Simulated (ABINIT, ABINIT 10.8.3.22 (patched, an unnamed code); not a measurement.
## KBr (Pm-3m): changed settings of a GW run in ABINIT

A base run on KBr (Pm-3m), then changed inputs.

Calculated with ABINIT 10.8.3.22 (patched build); LDA and many-body steps on it, plane waves.

This is a report of a sequence of runs, with most program output left out.

### Step 1. The starting structure

Symmetry: Pm-3m, No. 221, cubic system. Conventional cell: a = 4.043 Å, b = 4.043 Å, c = 4.043 Å, α = 90.00°, β = 90.00°, γ = 90.00°. Nearest to K lie 8 Br at 3.50 Å. Br has 8 K at 3.50 Å nearest. Farther neighbours and most contacts between anions are not listed.

The cell and positions are those that the Materials Project relaxed with its own functionals (PBE, PBE+U or r2SCAN), kept fixed. This is not the form that KBr usually takes at ambient conditions.

### Step 2. Screening, 2×2×2 mesh, 51 bands, screening to 114.3 eV

This step: ABINIT 10.8.3.22 (patched build); RPA screening on LDA, plane waves, norm-conserving pseudopotentials.

The RPA dielectric matrix is built and inverted for each q.

Contents of run.abi:

```
acell 3*1.0 Angstrom
rprim 
  4.043499000000 0.000000000000 0.000000000000
  0.000000000000 4.043499000000 0.000000000000
  0.000000000000 0.000000000000 4.043499000000
ntypat 2
znucl 19 35
natom 2
typat 1 2
xred 
  0.000000000000 0.000000000000 0.000000000000
  0.500000000000 0.500000000000 0.500000000000
pp_dirpath "pseudos"
pseudos "K.upf, Br.upf"
ecut 32
ngkpt 2 2 2
nshiftk 1
shiftk 0 0 0
kptopt 1
chksymbreak 0
istwfk *1
occopt 1
irdwfk 1
optdriver 3
nband 51
ecuteps 4.2
inclvkb 2
awtr 1
symchi 1
indata_prefix "in"
outdata_prefix "out"
tmpdata_prefix "tmp"
```

On the command line:

```sh
$ abinit run.abi > log
```

The job ended after 5.8 s (1 MPI rank of Arm Neoverse V1, shared host; peak memory 0.14 GiB).

Numbers from this step:

| Quantity | Value |
| --- | --- |
| ε∞ with local fields, on this mesh, along the program's q direction | 3.604 |
| the same without local fields | 4.253 |
| plasma frequency | 18.27 eV |
| plane waves in the screening matrix | 179 |

Local fields lower ε∞ by 15 %. On a Γ-centred mesh this coarse the value itself is usually too large, while a short band sum pulls it down.

### Step 3. Base

The self-energy is evaluated for the states that the input lists, and the levels follow from it, in one-shot runs by the linearised quasiparticle equation.

This step: G0W0 on LDA, plane waves, norm-conserving pseudopotentials.

run.abi: that of step 2 with these lines changed.

```diff
@@ -23,8 +23,17 @@
 irdwfk 1
-optdriver 3
+optdriver 4
 nband 51
+gwcalctyp 0
+ecutsigx 32
+symsigma 1
+nkptgw 2
+kptgw 
+  0.5000000000 0.5000000000 0.0000000000
+  0.0000000000 0.0000000000 0.0000000000
+bdgw 
+  6 10
+  6 11
 ecuteps 4.2
-inclvkb 2
-awtr 1
-symchi 1
+irdscr 1
+ppmodel 1
 indata_prefix "in"
```

On the command line:

```sh
$ abinit run.abi > log
```

Wall time 7 s (1 MPI rank); peak memory 0.16 GiB.

Numbers from this step:

```yaml
g0w0_gap_on_the_points_computed: 5.784 eV
starting_gap_on_the_mesh: 3.473 eV
k_of_the_valence_top: 0.5, 0.5, 0
k_of_the_conduction_bottom: 0, 0, 0
z_at_the_valence_top: 0.807
z_at_the_conduction_bottom: 0.846
least_direct_g0w0_gap_on_the_computed_points: 6.082 eV
```

The gap on the mesh goes from 3.47 eV to 5.78 eV, a correction of +2.31 eV.

### Step 4. Broadening of the poles

run.abi: that of step 3 with these lines changed.

```diff
@@ -38,2 +38,3 @@
 ppmodel 1
+zcut 0.01 eV
 indata_prefix "in"
```

On the command line:

```sh
$ abinit run.abi > log
```

It took 7 s on 1 MPI rank; peak memory 0.16 GiB.

This step gave:

| Property | Result |
| --- | --- |
| G0W0 gap on the points computed | 5.784 eV |
| starting gap on the mesh | 3.473 eV |
| k of the valence top | 0.5, 0.5, 0 |
| k of the conduction bottom | 0, 0, 0 |
| Z at the valence top | 0.808 |
| Z at the conduction bottom | 0.846 |
| least direct G0W0 gap on the computed points | 6.082 eV |

Against G0W0 in ABINIT (2×2×2 mesh, 51 bands, screening to 114.3 eV, Godby-Needs plasmon pole), the gap moves by +0.000 eV.

### Step 5. More bands than the file holds

run.abi: that of step 4 with these lines changed.

```diff
@@ -24,3 +24,3 @@
 optdriver 4
-nband 51
+nband 345
 gwcalctyp 0
@@ -38,3 +38,2 @@
 ppmodel 1
-zcut 0.01 eV
 indata_prefix "in"
```

On the command line:

```sh
$ abinit run.abi > log
```

Wall time 1.5 s (1 MPI rank); peak memory 0.05 GiB.

The run stopped with an error after 1.5 s.

The program's words: Number of bands stored WFK file is less than required. WFK mband: 125, self-energy nband: 345

The fault put into this input: more bands than the file holds.

### Step 6. The runs together

Times are wall times on 1 MPI rank of Arm Neoverse V1, shared host, good to a factor of about two. A run's time includes the screening step that it read.

| run | mesh | bands | screening cutoff (eV) | DFT gap (eV) | gap on the mesh (eV) | direct (eV) | ε∞ used | time |
| --- | --- | --- | --- | --- | --- | --- | --- | --- |
| base | 2×2×2 | 51 | 114.3 | 3.473 | 5.784 | 6.082 | 3.60 | 13 s |
| broadening of the poles | 2×2×2 | 51 | 114.3 | 3.473 | 5.784 | 6.082 | 3.60 | 13 s |

### Step 7. What came out

```
base                    : 5.784 eV
broadening of the poles : 5.784 eV
known limits            : not at the basis limit; no spin-orbit coupling; coarse k mesh
```

Broadening of the poles: no change against base (keys changed: zcut). Bands and cutoff are finite, so the gap is not at the basis limit. The miss can reach some tenths of an eV and take either sign; the mesh is an error of its own. In the G0W0 runs levels were corrected at 2 k points alone, so a gap called «on the mesh» is the least over those, and an edge elsewhere would be missed. The 2×2×2 mesh is coarse for this cell, which bears on the long-range parts of exchange and screening. The many-body steps are scalar-relativistic: spin-orbit coupling is not in them.

[Paths, hosts, dates, memory and timing lines, banners, echoed tables and standing remarks are left out of the program output.]

[Logs are printed without paths, hosts, clocks, repeated set-up lines and the standing remarks that a program may print on its own settings, such as how far it seeks lower states.]

[Runs of the session that timed out or met a known fault of the program may be left out.]

[Hosts, paths, dates, database ids (printed as entryN), source tags and the programs' standing remarks are cut or masked in the printed files.]

[G0W0 gaps are taken among the corrected bands and points alone; a level outside them can change the order at an edge.]

[Where the unnamed code stands beside ABINIT at settings called matched, ABINIT's density can come from a denser mesh and the files from another edition; pairs whose starting gaps differed by over 0.03 eV were left out, so agreement reads better than it is.]
